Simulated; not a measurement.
# Charge state 0 of Ga_Al (site 2) in Al3GaN4 (Pm), part 2 of 2

How does the lattice of Al3GaN4 (Pm) respond to Ga_Al (site 2) at charge 0, and which states lie at the filling edge? The model is a cell of 96 host atoms with 1 Al taken out and 1 Ga put in.

Plane-wave PAW DFT, PBEsol; relaxation and single points of a defect supercell.

So far: The structure; Relaxation, PBEsol.

## 3. Single point on the relaxed structure

Level of this step: plane-wave PAW DFT, PBEsol; single point of a neutral defect supercell on the structure relaxed with PBEsol.

Defect states can disperse in a cell of this size, so the energy is taken again at a 2×2×2 shifted mesh, on the relaxed structure. This run also reports how far each state near the gap is spread.

The sampling is now a 2×2×2 shifted mesh.

q0.point/input.yaml

```yaml
crystal:
  checkpoint: "../q0.relax.run"
  host: checkpoint
basis:
  ecutwfc: 420
  xc_grid: 2
hamiltonian:
  xc: pbesol
kpoints:
  mp_grid: { grid: [2, 2, 2], shift: [0.5, 0.5, 0.5] }
scf:
  occupations: { method: fermi_dirac, width: 0.01 }
  max_iter: 100
output:
  forces: true
  eigenvalues: true
  charged_corrections:
    epsilon: [4.99, 4.79, 4.8]
    static_epsilon: [9.98, 8.63, 8.67]
    defect_position: [0.500544, 0.666667, 0.665846]
  eigenstates: { localisation: true }
  populations: true
  band_densities: [{ bands: [v1, v1] }, { bands: [c1, c1] }]
  write_density: true
  write_potential: true
  volumetric_format: npy
  elf: true
checkpoint:
  read: "../q0.relax.run"
  write: "../q0.point.run"
  compress: false
  write_wavefunctions: false
  write_every: 100000
```

Command:

```sh
> dft run input.yaml --threads 4 --pin off --max-ram 7536MiB --backend cpu --events-out ev --progress --plain --runs-dir out
```

Numbers of over 12 decimals in the logs are rounded to 6 here.

The log of the run:

```text
[...]
crystal.checkpoint: the structure is that of <dir>, a `relax` run, at its step 5: its result, under pbesol at a charge of 0 e; 96 atoms read, 0 with a starting moment; crystal.structure_sha256 for this input is
[...]
Crystal: 96 atoms, lattice volume = 1026.364 Å³
Basis set: ecut = 420 eV, 20007 PW (Γ), exchange–correlation on 144×128×150 points (8 copies of the dense FFT grid, shifted against one another)
Bands: 353, of which v1, the nominal top of the filled ones, is band 257 counted from 1 (256 counted from 0)
Symmetry: 1 space group operations
[...]
k-points: 4 of 8 (time reversal used)
[...]
Stability of the state it starts from, as read at its close in the unpolarized treatment: not read negative (Ritz values of 1 − χ₀K, real part plus size of imaginary part, from 1.1 to 1.5, by its mixing steps under no symmetry)
[...]
iter 1 solved again at ethr=4.06e-8 eV; its pass at ethr=3.10e-3 eV (dr2=2.09e-4 eV) is discarded
[...]
SCF iter   6: F=-85305.156959 eV  HF=-85305.156959 eV  |F-HF|=2.62e-10  |Δ(HF+E_count)|=   6.52e-9  Δρ=2.00e-7  dr2=4.20e-10  ethr=1.10e-12  ⟨swp⟩=5.2  Hψ=7415  notcnv=0
SCF 1 converged in 6 iterations: F = -85305.156959 eV  dr2 = 4.20e-10
[...]
SCF converged after 6 iterations
Free energy (F): -85305.156959 eV
[...]
Internal energy: -85305.156959 eV  (E = F + TS)
E sigma→0 (E₀):  -85305.156959 eV
Fermi energy:    9.798304 eV
[...]
--- Forces (eV/Å), atoms counted from 1 ---
  atom   1  Al    -0.00084444     0.00283868     0.00092240
  atom   2  Al    -0.00132893    -0.00122492     0.00243869
  [... 22 atoms left out ...]
  atom  25  Al     0.00071255     0.00225723     0.00452764
  [... 15 atoms left out ...]
  atom  41  Al     0.00033323     0.00208510     0.00369721
  [... 6 atoms left out ...]
  atom  48  N     -0.00143357    -0.00332174    -0.00040925
  [... 24 atoms left out ...]
  atom  73  Al     0.00006584     0.00230852     0.00403571
  [... 4 atoms left out ...]
  atom  78  N      0.00155089    -0.00171067    -0.00423922
  [... 10 atoms left out ...]
  atom  89  Al    -0.00094734     0.00098281     0.00402531
  [... 1 atom left out ...]
  atom  91  Ga    -0.00085125     0.00090200    -0.00129564
  atom  92  Ga    -0.00051182     0.00683308     0.00272432
  atom  93  N     -0.00110334     0.00171981     0.00135223
  atom  94  N      0.00410705     0.00035566    -0.00046773
  [... 2 atoms left out ...]
  max |Σ_I F_I| component: 1.71e-4 eV/Å
--- Band table (eV) ---
[...]
[... further k-points left out ...]
--- Löwdin populations: 96 sites ---
  site symbol       q [e]
     0     Al      1.9146
     1     Al      1.9121
  [... 22 atoms left out ...]
    24     Al      1.9099
  [... 15 atoms left out ...]
    40     Al      1.9099
  [... 6 atoms left out ...]
    47      N      5.8674
  [... 24 atoms left out ...]
    72     Al      1.9095
  [... 4 atoms left out ...]
    77      N      5.9343
  [... 10 atoms left out ...]
    88     Al      1.9095
  [... 1 atom left out ...]
    90     Ga     12.2782
    91     Ga     12.2749
    92      N      5.8637
    93      N      5.9343
  [... 2 atoms left out ...]
  spilling = 0.005310 (of n_electrons = 514.000000)
--- Band densities, each state counted as filled ---
  window                                       electrons  max residual (eV)  cut levels
  bands: [v1, v1]                               2.000000            7.0e-10           0
  bands: [c1, c1]                               2.000000             5.0e-6           0
```

Run time: 2.9 min. Hardware: 4 threads of Arm Neoverse V1, shared host; peak memory 5.8 GiB.

The column dr2 measures how far the density is from self-consistency, as an energy; F and HF (Harris–Foulkes) agree once it is small.

Under PBEsol at a 2×2×2 shifted mesh the largest force component on this structure is 0.01 eV/Å.

States next to the filling edge at the first k-point, on the run's own zero (eigenstates.tsv). The participation number counts the atoms that a state is spread over, of 96; bands count from 0.

| spin | band | energy (eV) | occupation | participation | largest share on | share |
| --- | --- | --- | --- | --- | --- | --- |
| both | 251 | 7.350 | 2.00 | 53.0 | N79 | 0.04 |
| both | 252 | 7.360 | 2.00 | 56.3 | N71 | 0.04 |
| both | 253 | 7.391 | 2.00 | 46.9 | N15 | 0.03 |
| both | 254 | 7.425 | 2.00 | 60.0 | N93 | 0.03 |
| both | 255 | 7.594 | 2.00 | 59.8 | N48 | 0.03 |
| both | 256 | 7.605 | 2.00 | 56.6 | N79 | 0.03 |
| both | 257 | 11.979 | 0.00 | 85.9 | N47 | 0.02 |
| both | 258 | 12.448 | 0.00 | 87.7 | Ga91 | 0.02 |
| both | 259 | 12.757 | 0.00 | 89.1 | Ga68 | 0.02 |
| both | 260 | 12.899 | 0.00 | 93.9 | Ga91 | 0.01 |
| both | 261 | 12.993 | 0.00 | 79.3 | Ga91 | 0.03 |

Under PBEsol at the first k-point of a 2×2×2 shifted mesh, the highest filled state is spread over 57 of 96 atoms, and the lowest empty one, 4.37 eV above it, is spread over 86 of 96 atoms.

Valence electrons by atom (Löwdin), nearest atoms first, with the excess over far atoms of the same element, which can also hold differences between inequivalent host sites (the log counts sites from 0):

| atom | distance from the centre (Å) | electrons | excess |
| --- | --- | --- | --- |
| Ga91 | 0.01 | 12.278 | -0.002 |
| N94 | 1.94 | 5.934 | -0.004 |
| N93 | 1.94 | 5.864 | -0.075 |
| N78 | 1.94 | 5.934 | -0.004 |
| N48 | 1.96 | 5.867 | -0.071 |
| Al89 | 3.10 | 1.909 | -0.007 |
| Al73 | 3.10 | 1.909 | -0.007 |
| Ga92 | 3.11 | 12.275 | -0.005 |

Smooth density of the highest filled band in the ac plane at fractional y = 0.667, through the centre, with atoms of Al and Ga and N within 0.45 Å of it.

Ten steps, logarithmic in the rise over the least value, from '_' (0.00 × 1e-2 Å⁻³) to '@' (2.84 × 1e-2 Å⁻³), each cell a mean:
```
..______________......______......________........______
--==--::____....::::..____::======--..__....::::..____::
**##**==::..--==::....__..==**%%##++--..--==::::..__..==
##@@%%**==..##%%++..____..==##@@@@##==::**%%++..____::==
**%%%%**--..++**--..____..==##%%%%**==::++**--....__..==
==**++==::__::--====--..__::++****==::....--====--::..::
::--::..__..--**%%%%**--..::----::..____::++##%%**==....
__________::++##@@@@##==::++**==..____..--**@@@@##==::__
__________::++%%@@@@**==::==++--..____..==##@@%%**==::__
__________::==**##**==::......________..--**##**==::..__
__________..::----::..__________________..------::..____
________________________________________________________
________________......______________________......______
------..______........____::------..______..::::..____..
**##**==::..--==::..____..--**##**==::..--==::....__..--
##%%%%**--..**##==..____..==##%%%%**--::**%%==..____..==
**%%%%**--..++**--..____..--**%%%%**--..++**--..____..--
==++++==::__..--====--..__::==++++==::__..--====--....::
::--::..____::++####**--....::--::..____::++####**--..__
____________--**%%@@**==::____________..--**%%@@**==::__
__________..==##@@%%**--..____________..==##@@%%**--..__
__________..--++****==::..____________..--++##**==::..__
____________..::--::..__________________..::--::....____
________________________________________________________
```
Columns run along a (10.1 Å), rows up along c (10.8 Å). Atoms in or near the plane, at fractional coordinates: Al at (0.00, 0.17), Ga at (0.25, 0.33), N at (0.06, 0.33), N at (0.31, 0.16), Al at (0.00, 0.67), Ga at (0.25, 0.83), N at (0.05, 0.83), N at (0.31, 0.66), Al at (0.50, 0.17), Ga at (0.75, 0.33), N at (0.56, 0.33), N at (0.81, 0.16), Ga at (0.50, 0.67), Ga at (0.75, 0.83) and more.

Smooth density of the lowest empty band in the ac plane at fractional y = 0.667, through the centre, with atoms of Al and Ga and N within 0.45 Å of it.

Ten even steps from '_' (-1.02 × 1e-2 Å⁻³) to '@' (3.49 × 1e-2 Å⁻³), each cell a mean:
```
::::::::::::--::::::::------::::::::::------::::::----::
::::::::::------::::::::::::::::::::::------::::::::::::
::----::::::--------::::::::::----::::----------::::::::
--++%%==::::..__::----::::::--**##==::::..__::----::::::
::==**--::::::..::--::::::::--**##--::::::..::--::::::::
::::::::::::::::::::::::::::::::::::::::::::::::::::::::
::::::::::::::::====::::::::::::::::::::::::==--::::::::
::::::::::::::==%%@@==::::..__::--::::::::==%%**--::::::
::::::::::::::--==++--::::::..::::::::::::--++--::::::::
::::::::::::::::::::::::------::::::::::::::::::::::::::
::::::::::::::::::::::--------::::::::::::::::::::::--::
::::::::::::--::::::::------::::::::::::::::::::::------
::::::::::------::::::------::::::::::::--::::::::----::
::::::::::------::::::::::::::::::::::::----::::::::::::
::----::::::--------::::::::::----::::::----------::::::
--++##==::::..__::----::::::--++##==::::..__::----::::::
::==++--::::::..::--::::::::::==++--::::::..::--::::::::
::::::::::::::::::::::::::::::::::::::::::::::::::::::::
::::::::::::::::==--::::::::::::::::::::::::====::::::::
::::::::::::::==%%**--::::::::::::::::::::==%%**--::::::
::::::::::::::--++==--::::::::::::::::::::--++==--::::::
::::::::::::::::::::::::::::::::::::::::::::::::::::::::
::::::::::::::::::::::::--::::::::::::::::::::::::::--::
::::::::::::::::::::::------::::::::::::--::::::::------
```
Columns run along a (10.1 Å), rows up along c (10.8 Å). Atoms in or near the plane, at fractional coordinates: Al at (0.00, 0.17), Ga at (0.25, 0.33), N at (0.06, 0.33), N at (0.31, 0.16), Al at (0.00, 0.67), Ga at (0.25, 0.83), N at (0.05, 0.83), N at (0.31, 0.66), Al at (0.50, 0.17), Ga at (0.75, 0.33), N at (0.56, 0.33), N at (0.81, 0.16), Ga at (0.50, 0.67), Ga at (0.75, 0.83) and more.

Valence density in the ac plane at fractional y = 0.667, through the centre, with atoms of Al and Ga and N within 0.45 Å of it. It is the smooth field of the valence electrons, not physical close to the nuclei.

Ten steps, logarithmic in the rise over the least value, from '0' (0 e/Å³) to '9' (30 e/Å³), each cell a mean:
```
0000000000000000000000000000
1110001110000011110011100000
3432124531000134421245310001
4553248962000245532489620002
4543237852000234432378520002
2321112321100123211123211001
1110001333212453100012332100
0000002455324896200024554210
0000002454323785200013553210
0000001232111232100012322100
0000000000000000000000000000
0000000000000000000000000000
0000000000000000000000000000
1110001110000011100011100000
3432124531000134321245310001
4553238962000245532489620002
4543237852000245432378520002
2321112321100123211123211001
1110001233210011100012332100
0000002455421000000024554210
0000001355321000000013553210
0000001222210000000012322100
0000000000000000000000100000
0000000000000000000000000000
```
Columns run along a (10.1 Å), rows up along c (10.8 Å). Atoms in or near the plane, at fractional coordinates: Al at (0.00, 0.17), Ga at (0.25, 0.33), N at (0.06, 0.33), N at (0.31, 0.16), Al at (0.00, 0.67), Ga at (0.25, 0.83), N at (0.05, 0.83), N at (0.31, 0.66), Al at (0.50, 0.17), Ga at (0.75, 0.33), N at (0.56, 0.33), N at (0.81, 0.16), Ga at (0.50, 0.67), Ga at (0.75, 0.83) and more.

## 4. Outcome

```yaml
charge: 0
total_moment: none, the run has no spin polarisation
energy_gained_in_the_first_finished_relaxation_of_this_state_as_set_up: 2.30 eV, from the randomly displaced start
largest_displacement_from_the_ideal_sites: 0.06 Å
neighbours_of_ga91: N 1.94, N 1.95, N 1.95, N 1.95, Al 3.11, Al 3.11, Al 3.11, Al 3.11, Ga 3.12, Ga 3.12, Al 3.12, Al 3.12, Al 3.14, Al 3.14 Å
move_of_ga91_off_its_site: 0.01 Å
highest_filled_state_at_the_first_k_point: spread over 57 of 96 atoms
lowest_empty_state_at_the_first_k_point: 4.37 eV above it, spread over 86 of 96 atoms
```

What this shows: At charge 0 the cell relaxes by 2.30 eV from its start (a figure that depends in part on that start) in its first finished relaxation; after the last one (PBEsol) atoms stand up to 0.06 Å from the ideal sites; at the first k-point the highest filled state is spread over 57 of 96 atoms and the lowest empty one lies 4.37 eV above it. place-levels (PBEsol) holds charge 0 at 0 μB, and puts (+1/0) at 0.00 eV (with band filling) and (0/−1) at 3.50 eV (with band filling) above the valence top, with a gap of 3.48 eV. The energy fell by 2.304 eV from the randomly displaced start; against the sites as typed, N48 ends farthest off, by 0.06 Å, once the mean shift is taken out. Limits: PBEsol makes the gap too small and tends to spread out bound carriers.

[Logs are printed without paths, hosts, clocks, repeated set-up lines and the standing remarks that a program may print on its own settings, such as how far it seeks lower states.]

[Hosts, paths, dates, database ids (printed as entryN), source tags and the programs' standing remarks are cut or masked in the printed files.]

[A defect's name tells the site on which it was built; relaxed atoms can leave that site.]

[For some hosts the program warned that the k-mesh of the response run may be too coarse for force constants and the static dielectric constant; such warnings are not shown here.]
